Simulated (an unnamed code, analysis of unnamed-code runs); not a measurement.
## The complex O_C-V_Si (Si site 1) basal in SiC (P6_3mc) at charge 0

How does the lattice of SiC (P6_3mc) respond to O_C-V_Si (Si site 1) basal at charge 0, and which states lie at the filling edge? The model is a cell of 96 host atoms with 1 site emptied and 1 O put on a site of the host.

Program: the unnamed code. Level of theory: plane-wave PAW DFT, PBE; relaxation and single points of a defect supercell. Results are calculated unless marked as measured.

## Step 1: The starting structure

The cell holds 95 atoms: 47 Si, 47 C and 1 O. Cell: a = 10.718 Å, b = 10.718 Å, c = 10.129 Å, α = 90.0°, β = 90.0°, γ = 120.0°. It derives from SiC (space group P6_3mc). Nearest the centre at fractional (0.500, 0.500, 0.500): C67 at 1.89 Å, C45 at 1.89 Å, O91 at 1.89 Å, C87 at 1.90 Å, Si50 at 3.09 Å, Si27 at 3.09 Å, Si73 at 3.09 Å, Si74 at 3.09 Å.

The host's dielectric constants go in as inputs: (7.02, 7.02, 7.32) for the electrons alone, (10.34, 10.34, 11.03) with the ions, from a response run on this crystal (DFPT, PBE) at that run's own cell.

The cell's shortest repeat is 10.1 Å.

The run is spin-polarised, with the moment locked to 2 μB.

## Step 2: Relaxing the atoms, PBE

Each atom starts 0.05 Å or so off its site in a random direction: a symmetric start keeps its symmetry, and would miss off-centre moves and Jahn–Teller distortions. Forces are taken at the zone centre alone. The moment is locked at 2 μB to get this spin state; other moments, where tried, are runs of their own.

Input file q0_M2.relax_smeared/input.yaml:

```yaml
crystal:
  lattice:
    - [9.28241338, 5.35920398, 0.0]
    - [-9.28241348, 5.35920381, 0.0]
    - [0.0, 0.0, 10.12919782]
  atoms:
    - { symbol: Si, position: [0.0, 0.0, 0.49984857] }
    - { symbol: Si, position: [0.16666667, 0.33333333, 0.49984857] }
    - { symbol: Si, position: [0.33333333, 0.16666667, 0.49984857] }
[... 1 atom line left out ...]
    - { symbol: Si, position: [0.16666667, 0.16666667, 0.24990381] }
[... 3 atom lines left out ...]
    - { symbol: Si, position: [0.33333333, 0.33333333, 0.74990381] }
[... 4 atom lines left out ...]
    - { symbol: C, position: [0.16666667, 0.33333333, 0.18730338] }
    - { symbol: C, position: [0.33333333, 0.16666667, 0.18730338] }
[... 1 atom line left out ...]
    - { symbol: C, position: [0.16666667, 0.33333333, 0.68730338] }
    - { symbol: C, position: [0.33333333, 0.16666667, 0.68730338] }
    - { symbol: C, position: [0.0, 0.33333333, 0.43794423] }
    - { symbol: C, position: [0.16666667, 0.16666667, 0.43794423] }
    - { symbol: C, position: [0.33333333, 0.0, 0.43794423] }
[... 5 atom lines left out ...]
    - { symbol: Si, position: [0.33333333, 0.66666667, 0.49984857] }
[... 2 atom lines left out ...]
    - { symbol: Si, position: [0.33333333, 0.5, 0.24990381] }
[... 1 atom line left out ...]
    - { symbol: Si, position: [0.16666667, 0.5, 0.74990381] }
[... 6 atom lines left out ...]
    - { symbol: C, position: [0.33333333, 0.66666667, 0.18730338] }
[... 2 atom lines left out ...]
    - { symbol: C, position: [0.33333333, 0.66666667, 0.68730338] }
    - { symbol: C, position: [0.0, 0.83333333, 0.43794423] }
    - { symbol: C, position: [0.16666667, 0.66666667, 0.43794423] }
    - { symbol: C, position: [0.33333333, 0.5, 0.43794423] }
[... 4 atom lines left out ...]
    - { symbol: Si, position: [0.66666667, 0.33333333, 0.49984857] }
[... 1 atom line left out ...]
    - { symbol: Si, position: [0.5, 0.33333333, 0.24990381] }
[... 2 atom lines left out ...]
    - { symbol: Si, position: [0.5, 0.16666667, 0.74990381] }
[... 6 atom lines left out ...]
    - { symbol: C, position: [0.66666667, 0.33333333, 0.18730338] }
[... 2 atom lines left out ...]
    - { symbol: C, position: [0.66666667, 0.33333333, 0.68730338] }
[... 1 atom line left out ...]
    - { symbol: C, position: [0.5, 0.33333333, 0.43794423] }
    - { symbol: C, position: [0.66666667, 0.16666667, 0.43794423] }
    - { symbol: C, position: [0.83333333, 0.0, 0.43794423] }
[... 3 atom lines left out ...]
    - { symbol: Si, position: [0.66666667, 0.83333333, 0.49984857] }
    - { symbol: Si, position: [0.83333333, 0.66666667, 0.49984857] }
    - { symbol: Si, position: [0.5, 0.83333333, 0.24990381] }
    - { symbol: Si, position: [0.66666667, 0.66666667, 0.24990381] }
    - { symbol: Si, position: [0.83333333, 0.5, 0.24990381] }
    - { symbol: Si, position: [0.5, 0.66666667, 0.74990381] }
    - { symbol: Si, position: [0.66666667, 0.5, 0.74990381] }
    - { symbol: Si, position: [0.83333333, 0.83333333, 0.74990381] }
[... 3 atom lines left out ...]
    - { symbol: C, position: [0.5, 0.5, 0.18730338] }
    - { symbol: C, position: [0.66666667, 0.83333333, 0.18730338] }
    - { symbol: C, position: [0.83333333, 0.66666667, 0.18730338] }
    - { symbol: C, position: [0.5, 0.5, 0.68730338] }
    - { symbol: C, position: [0.66666667, 0.83333333, 0.68730338] }
    - { symbol: C, position: [0.83333333, 0.66666667, 0.68730338] }
    - { symbol: C, position: [0.5, 0.83333333, 0.43794423] }
    - { symbol: O, position: [0.66666667, 0.66666667, 0.43794423] }
    - { symbol: C, position: [0.83333333, 0.5, 0.43794423] }
[... 1 atom line left out ...]
    - { symbol: C, position: [0.66666667, 0.5, 0.93794423] }
    - { symbol: C, position: [0.83333333, 0.83333333, 0.93794423] }
  host:
    repeats: [2, 2, 1]
    atoms:
      - { symbol: Si, position: [0.0, 0.0, 0.49984857] }
      - { symbol: Si, position: [0.33333333, 0.66666667, 0.49984857] }
      # ... 22 more atoms of the perfect host
basis:
  ecutwfc: 420
  xc_grid: 2
hamiltonian:
  xc: pbe
kpoints:
  mp_grid: { grid: [1, 1, 1] }
magnetization:
  spin_polarized: true
  initial_magnetization: 2
  spin_locking: { lock_magnetization: hard }
scf:
  occupations: { method: fermi_dirac, width: 0.01 }
  max_iter: 80
output:
  forces: true
  charged_corrections:
    epsilon: [7.02, 7.02, 7.32]
    static_epsilon: [10.34, 10.34, 11.03]
    defect_position: [0.5, 0.5, 0.49984]
relax:
  f_tol: 0.01
  max_steps: 80
  random_displacement: { amplitude: 0.05, seed: 681 }
checkpoint:
  write: "../q0_M2.relax_smeared.run"
  compress: false
  write_wavefunctions: true
  write_every: 100000
```

Command:

```sh
dft run input.yaml --threads 4 --pin off --max-ram 14131MiB --backend cpu --events-out ev --progress --plain --runs-dir out
```

Numbers of over 12 decimals in the logs are rounded to 6 here.

The log of the run:

```text
[... repeated set-up lines and file paths are left out, and long positions are rounded to six places ...]
Engine: dft, aarch64-unknown-linux-gnu
Pseudopotentials: kind: paw
Pseudopotential: Si, paw, valence charge 4, recommended cutoff 420 eV (normal), Si.paw
Pseudopotential: C, paw, valence charge 4, recommended cutoff 420 eV (normal), C.paw
Pseudopotential: O, paw, valence charge 6, recommended cutoff 420 eV (normal), O.paw
Functional definition: PBE
  parameter kappa = 0.804
  parameter beta = 0.066725
  exchange = pbe_x(kappa = kappa, mu = beta*pi^2/3)
  correlation = pbe_c(beta = beta)
Crystal: 95 atoms, lattice volume = 1007.781 Å³
Basis set: ecut = 420 eV, 19671 PW (Γ), exchange–correlation on 144×144×144 points (8 copies of the dense FFT grid, shifted against one another)
Bands: 287, of which v1, the nominal top of the filled ones, is band 191 counted from 1 (190 counted from 0)
Symmetry: 1 space group operations
k-points: 1
Non-local potential: Si, projectors of the file, l = 0: 2, l = 1: 2, l = 2: 2
Non-local potential: C, projectors of the file, l = 0: 2, l = 1: 2, l = 2: 1
Non-local potential: O, projectors of the file, l = 0: 2, l = 1: 2, l = 2: 1
PAW form: soft (Blöchl's): semilocal exchange-correlation on the pseudo side does not see the compensation charge
PAW one-centre angular grid: Si, 110 points (default); XC on 64 Gauss nodes
PAW one-centre angular grid: C, 110 points (default); XC on 64 Gauss nodes
PAW one-centre angular grid: O, 110 points (default); XC on 64 Gauss nodes
Initial density: superposition of atomic densities (chi_scale 0.1, normalization cell, long waves kept (reshape's long-wave potential 0.51 eV rms))
Starting moments: Σ|m| = 2 μB on 95 of 95 sites
Initial wavefunctions: pseudopotential atomic-orbital guess
Functional: x = pbe(κ = 0.804, μ = 0.219515), c = pbe(β = 0.066725)
SCF iter   1: F=—  HF=-42346.944848 eV  |F-HF|=—  |Δ(HF+E_count)|=         —  Δρ=8.11e-2 (↑7.69e-2 ↓8.11e-2)  dr2=3.47e2  dr2_m=7.13e-1  M=2.000 μB ∫|m|=2.019 μB  β_m=0.30  ethr=3.10e-3  ⟨swp⟩=7.0  Hψ=2623  notcnv=0  defer=94
preconditioner: auto → Resta (q_TF=auto, 2.321 Å⁻¹)  ε∞=4.3  [insulator: Δε(μ)=0.052 eV  Ē_g=12.619 eV  σ=0.010 eV  W_gap=0.86  n_scr=210 (ndim 8)  ℏωp=22.9 eV  f_vac=0.000  D(μ)=13.06/eV (n_scr^D=70)  ε∞_Penn≈4.3]
spin=Collinear: Resta preconditioning applied to the charge; magnetization (m = ρ↑ − ρ↓) channel mixes plain (no charge-response kernel on spin).
SCF iter   2: F=—  HF=-42279.930993 eV  |F-HF|=—  |Δ(HF+E_count)|=    6.70e1  Δρ=4.28e-2 (↑4.18e-2 ↓4.28e-2)  dr2=8.91e1  dr2_m=3.91e-1  M=2.000 μB ∫|m|=2.035 μB  β_m=0.43  ethr=3.10e-3  ⟨swp⟩=4.0  Hψ=1338  notcnv=0  defer=178
SCF iter   3: F=—  HF=-42257.235056 eV  |F-HF|=—  |Δ(HF+E_count)|=    2.27e1  Δρ=1.77e-2 (↑1.77e-2 ↓1.73e-2)  dr2=1.17e1  dr2_m=5.80e-2  M=2.000 μB ∫|m|=2.081 μB  β_m=0.43  ethr=3.10e-3  ⟨swp⟩=3.0  Hψ=1101  notcnv=0  defer=178
SCF iter   4: F=—  HF=-42255.132670 eV  |F-HF|=—  |Δ(HF+E_count)|=    2.10e0  Δρ=8.65e-3 (↑8.65e-3 ↓8.58e-3)  dr2=2.25e0  dr2_m=1.36e-2  M=2.000 μB ∫|m|=2.136 μB  β_m=0.68  ethr=3.08e-3  ⟨swp⟩=3.0  Hψ=930  notcnv=0  defer=178
SCF iter   5: F=—  HF=-42254.906172 eV  |F-HF|=—  |Δ(HF+E_count)|=   2.26e-1  Δρ=2.14e-3 (↑1.74e-3 ↓2.14e-3)  dr2=2.12e-1  dr2_m=1.64e-3  M=2.000 μB ∫|m|=2.177 μB  β_m=0.66  ethr=5.89e-4  ⟨swp⟩=3.5  Hψ=895  notcnv=0  defer=178
SCF iter   6: F=—  HF=-42254.896632 eV  |F-HF|=—  |Δ(HF+E_count)|=   9.54e-3  Δρ=1.07e-3 (↑7.15e-4 ↓1.07e-3)  dr2=2.96e-2  dr2_m=1.02e-3  M=2.000 μB ∫|m|=2.183 μB  β_m=0.70  ethr=5.56e-5  ⟨swp⟩=2.5  Hψ=837  notcnv=0  defer=178
SCF iter   7: F=—  HF=-42254.898876 eV  |F-HF|=—  |Δ(HF+E_count)|=   2.24e-3  Δρ=4.34e-4 (↑2.34e-4 ↓4.34e-4)  dr2=3.89e-3  dr2_m=2.63e-4  M=2.000 μB ∫|m|=2.185 μB  β_m=0.85  ethr=7.74e-6  ⟨swp⟩=4.0  Hψ=804  notcnv=0  defer=178
SCF iter   8: F=—  HF=-42254.900363 eV  |F-HF|=—  |Δ(HF+E_count)|=   1.49e-3  Δρ=1.30e-4 (↑8.94e-5 ↓1.30e-4)  dr2=6.81e-4  dr2_m=2.46e-5  M=2.000 μB ∫|m|=2.188 μB  β_m=0.80  ethr=1.02e-6  ⟨swp⟩=2.0  Hψ=792  notcnv=0  defer=178
SCF iter   9: F=—  HF=-42254.901301 eV  |F-HF|=—  |Δ(HF+E_count)|=   9.37e-4  Δρ=4.62e-5 (↑3.62e-5 ↓4.62e-5)  dr2=8.99e-5  dr2_m=3.07e-6  M=2.000 μB ∫|m|=2.189 μB  β_m=0.74  ethr=1.78e-7  ⟨swp⟩=2.5  Hψ=822  notcnv=0  defer=178
SCF iter  10: F=—  HF=-42254.901303 eV  |F-HF|=—  |Δ(HF+E_count)|=   1.97e-6  Δρ=1.21e-5 (↑1.21e-5 ↓1.12e-5)  dr2=4.37e-6  dr2_m=2.12e-7  M=2.000 μB ∫|m|=2.189 μB  β_m=0.78  ethr=2.35e-8  ⟨swp⟩=2.0  Hψ=778  notcnv=0  defer=178
SCF iter  11: F=-42254.901304 eV  HF=-42254.901304 eV  |F-HF|=6.69e-8  |Δ(HF+E_count)|=   1.23e-6  Δρ=4.82e-6 (↑4.82e-6 ↓3.57e-6)  dr2=5.88e-7  dr2_m=2.01e-8  M=2.000 μB ∫|m|=2.189 μB  ethr=6.54e-10  ⟨swp⟩=4.0  Hψ=1357  notcnv=0
SCF 1 converged in 11 iterations: F = -42254.901304 eV  dr2 = 5.88e-7
  greatest PAW one-centre occupation: 0.865 electrons in one spin orbital (limit 2), on the O atom at site 90 (counted from 0), in its partial waves of l = 0
relax step   1: F+E_penalty+E_count = -42254.90130387 eV  Δ(F+E_penalty+E_count) = +0.000e0 eV  max|allowed force component| = 2.502e0 eV/Å  Δτ_max = 0.0000 Å  (11 SCF iters, dr2 threshold 2.50e-6 eV, accepted)
[... the SCF cycles and remarks between the steps are left out from here to the last step ...]
relax step   2: F+E_penalty+E_count = -42257.82032723 eV  Δ(F+E_penalty+E_count) = -2.919e0 eV  max|allowed force component| = 1.500e0 eV/Å  Δτ_max = 0.1980 Å  (6 SCF iters, dr2 threshold 1.00e-4 eV, accepted)
relax step   3: F+E_penalty+E_count = -42258.90253872 eV  Δ(F+E_penalty+E_count) = -1.082e0 eV  max|allowed force component| = 1.951e-1 eV/Å  Δτ_max = 0.1077 Å  (7 SCF iters, dr2 threshold 1.00e-4 eV, accepted)
relax step   4: F+E_penalty+E_count = -42258.90948801 eV  Δ(F+E_penalty+E_count) = -6.949e-3 eV  max|allowed force component| = 1.117e-1 eV/Å  Δτ_max = 0.0199 Å  (6 SCF iters, dr2 threshold 2.38e-6 eV, accepted)
relax step   5: F+E_penalty+E_count = -42258.91204126 eV  Δ(F+E_penalty+E_count) = -2.553e-3 eV  max|allowed force component| = 1.922e-2 eV/Å  Δτ_max = 0.0070 Å  (5 SCF iters, dr2 threshold 7.79e-7 eV, accepted)
SCF iter   1: F=—  HF=-42258.911155 eV  |F-HF|=—  |Δ(HF+E_count)|=         —  Δρ=3.09e-5 (↑2.88e-5 ↓3.09e-5)  dr2=3.20e-5  dr2_m=9.27e-7  M=2.000 μB ∫|m|=2.182 μB  β_m=0.30  ethr=7.28e-8  ⟨swp⟩=4.0  Hψ=1326  notcnv=0  defer=178
SCF iter   2: F=—  HF=-42258.912082 eV  |F-HF|=—  |Δ(HF+E_count)|=   9.27e-4  Δρ=2.12e-5 (↑2.01e-5 ↓2.12e-5)  dr2=1.43e-5  dr2_m=4.75e-7  M=2.000 μB ∫|m|=2.182 μB  β_m=0.61  ethr=8.38e-9  ⟨swp⟩=1.5  Hψ=663  notcnv=0  defer=178
SCF iter   3: F=—  HF=-42258.912079 eV  |F-HF|=—  |Δ(HF+E_count)|=   2.99e-6  Δρ=3.52e-6 (↑3.17e-6 ↓3.52e-6)  dr2=3.57e-7  dr2_m=1.07e-8  M=2.000 μB ∫|m|=2.182 μB  β_m=0.63  ethr=3.73e-9  ⟨swp⟩=2.0  Hψ=778  notcnv=0  defer=178
iter 4 did not close the SCF: its close was put off for a magnetic moment that had not settled (scf_convergence_deferred on its scf_iter line)
SCF iter   4: F=-42258.912079 eV  HF=-42258.912079 eV  |F-HF|=1.14e-8  |Δ(HF+E_count)|=   1.65e-8  Δρ=1.54e-6 (↑1.23e-6 ↓1.54e-6)  dr2=6.84e-8  dr2_m=2.28e-9  M=2.000 μB ∫|m|=2.182 μB  β_m=0.71  ethr=2.62e-11  ⟨swp⟩=4.0  Hψ=1728  notcnv=0
SCF iter   5: F=-42258.912079 eV  HF=-42258.912079 eV  |F-HF|=5.09e-11  |Δ(HF+E_count)|=   9.95e-9  Δρ=4.21e-7 (↑3.79e-7 ↓4.21e-7)  dr2=6.55e-9  dr2_m=1.72e-10  M=2.000 μB ∫|m|=2.182 μB  ethr=1.79e-11  ⟨swp⟩=2.0  Hψ=1364  notcnv=0
SCF 6 converged in 5 iterations: F = -42258.912079 eV  dr2 = 6.55e-9
relax step   6: F+E_penalty+E_count = -42258.91207898 eV  Δ(F+E_penalty+E_count) = -3.773e-5 eV  max|allowed force component| = 3.436e-3 eV/Å  Δτ_max = 0.0013 Å  (5 SCF iters, accepted)
NSCF: frozen V_eff on 1 k-points
the band table was solved once a step of the walk had ended and its energy, with any forces and stress, was formed, with the checks that follow a solve (2814 applications of the Hamiltonian). They found nothing against the state; [...]
SCF converged after 5 iterations
Magnetization: 2.0000 μB (192.0000 up, 190.0000 down)
Absolute magnetization: 2.1850 μB (∫|ρ↑−ρ↓|, with the PAW one-centre terms)
Spin contamination: 0.0129 ħ² per cell (⟨S²⟩ above its minimum at these occupations)
Per-site moments (μB) at R_I (Å): [(0.000513557, 0.774463), (-0.00068248, 0.754505), (-0.000681961, 0.754505), [... 92 left out ...]
Free energy (F): -42258.912079 eV
Harris-Foulkes:  -42258.912079 eV  (|F-HF|=5.09e-11)
Internal energy: -42258.912079 eV  (E = F + TS)
E sigma→0 (E₀):  -42258.912079 eV
Fermi energy:    10.010068 (↑ 10.431682, ↓ 9.894909) eV
--- Per-component energies (eV) ---
  E_band       = 1210.342136
  E_kinetic    = 6514.803879
  E_local      = -5593.376871  (includes V_loc(G=0)·N_el)
  E_nonlocal   = 2475.126956
  E_hartree    = 1746.495738
  E_xc         = -5016.436408
  E_vxc        = -5213.519234  (∫ρ·V_xc dr)
  E_paw        = -28923.245669  (= ΣΔE_a)
  E_vpaw       = -465.686545  (= ΣTr[D̂ρ^β])
  E_aug_tail   = 0.003076  (compensation charges beyond the density's cutoff)
  E_ewald      = -13462.282779
  E_smearing   = -0.000000  (= −TS)
  E_closure    = -0.000000  (closes the sum)
  Σ components = -42258.912079   (vs F -42258.912079, Δ=0.00e0)
--- Forces (eV/Å), atoms counted from 1 ---
  atom   1  Si     0.00006783     0.00037412     0.00008593
  atom   2  Si    -0.00047066    -0.00038567     0.00130284
  atom   3  Si     0.00060920    -0.00060102     0.00144195
  [... 23 atoms left out ...]
  atom  27  Si     0.00000464     0.00029956     0.00138184
  [... 17 atoms left out ...]
  atom  45  C      0.00115359     0.00003847     0.00020936
  [... 4 atoms left out ...]
  atom  50  Si     0.00028172     0.00015601     0.00071445
  [... 16 atoms left out ...]
  atom  67  C      0.00002294     0.00005360    -0.00004756
  [... 5 atoms left out ...]
  atom  73  Si     0.00146243     0.00018161     0.00153129
  atom  74  Si    -0.00168899    -0.00042334     0.00145648
  [... 12 atoms left out ...]
  atom  87  C     -0.00000891     0.00043242     0.00053315
  [... 3 atoms left out ...]
  atom  91  O     -0.00014006     0.00073104    -0.00343662
  [... 4 atoms left out ...]
  max |Σ_I F_I| component: 6.10e-5 eV/Å
--- Band table (eV) ---
  k-point 0 ↑: bands = ["-11.4861", "-6.1533", "-5.0746", "-4.9958", [... 279 left out ...] "17.1417", "17.1927", "17.2256", "17.2342"]
  k-point 0 ↓: bands = ["-11.4845", "-6.1390", "-5.0670", "-4.9674", [... 279 left out ...] "17.1526", "17.1963", "17.2350", "17.2380"]
--- Relaxed structure (6 steps of the walk, 6 accepted, 0 SCFs on fresh bases) ---
  F+E_penalty+E_count = -42258.91207898 eV   max|allowed force component| = 3.436e-3 eV/Å
  atoms:
    - { symbol: Si, position: [0.001392, 0.001383, 0.500737] }
    - { symbol: Si, position: [0.167091, 0.333394, 0.500843] }
    - { symbol: Si, position: [0.333405, 0.167085, 0.500842] }
    [... 23 atoms left out ...]
    - { symbol: Si, position: [0.333132, 0.664643, 0.501088] }
    [... 17 atoms left out ...]
    - { symbol: C, position: [0.316505, 0.498996, 0.432953] }
    [... 4 atoms left out ...]
    - { symbol: Si, position: [0.664650, 0.333121, 0.501088] }
    [... 16 atoms left out ...]
    - { symbol: C, position: [0.499004, 0.316507, 0.432957] }
    [... 5 atoms left out ...]
    - { symbol: Si, position: [0.669186, 0.838620, 0.499359] }
    - { symbol: Si, position: [0.838639, 0.669180, 0.499358] }
    [... 12 atoms left out ...]
    - { symbol: C, position: [0.498354, 0.498343, 0.703481] }
    [... 3 atoms left out ...]
    - { symbol: O, position: [0.693677, 0.693665, 0.426637] }
    [... 4 atoms left out ...]
```

Run time: 98 s. Hardware: 4 threads of Arm Neoverse V1, shared host; peak memory 1.9 GiB; 6.4 min of CPU time.

The steps of the relaxation:

```
step  energy less that of the first step (eV)  largest force component (eV/Å)
   1                                   0.0000                          2.5021
   2                                  -2.9190                          1.5001
   3                                  -4.0012                          0.1951
   4                                  -4.0082                          0.1117
   5                                  -4.0107                          0.0192
   6                                  -4.0108                          0.0034
```

The atoms that moved most (Å, from the sites as typed, ahead of the random displacement):

| atom | dx | dy | dz | length |
| --- | --- | --- | --- | --- |
| O91 | 0.000 | 0.289 | -0.114 | 0.311 |
| C45 | -0.147 | -0.096 | -0.050 | 0.182 |
| C67 | 0.147 | -0.096 | -0.050 | 0.182 |
| C87 | 0.000 | -0.018 | 0.165 | 0.166 |
| C84 | 0.000 | 0.026 | 0.044 | 0.051 |
| Si76 | 0.000 | 0.025 | -0.044 | 0.050 |
| Si74 | 0.026 | 0.042 | -0.004 | 0.049 |
| Si73 | -0.026 | 0.042 | -0.004 | 0.049 |

The largest force component ends at 0.0034 eV/Å, within the tolerance of 0.01 eV/Å. The energy fell by 4.01 eV, counted from the randomly displaced start.

Neighbours of the ideal centre at the end:

| atom | distance (Å) |
| --- | --- |
| C87 | 2.063 |
| C45 | 2.075 |
| C67 | 2.075 |
| O91 | 2.204 |
| Si78 | 3.075 |
| Si79 | 3.075 |
| Si27 | 3.077 |
| Si50 | 3.077 |
| Si30 | 3.084 |
| Si52 | 3.084 |
| Si2 | 3.090 |
| Si3 | 3.090 |
| Si9 | 3.096 |
| C84 | 3.123 |

(Continued in part 2 of 2.)

[Logs are printed without paths, hosts, clocks, repeated set-up lines and the standing remarks that a program may print on its own settings, such as how far it seeks lower states.]

[Hosts, paths, dates, database ids (printed as entryN), source tags and the programs' standing remarks are cut or masked in the printed files.]

[A defect's name tells the site on which it was built; relaxed atoms can leave that site.]

[For some hosts the program warned that the k-mesh of the response run may be too coarse for force constants and the static dielectric constant; such warnings are not shown here.]
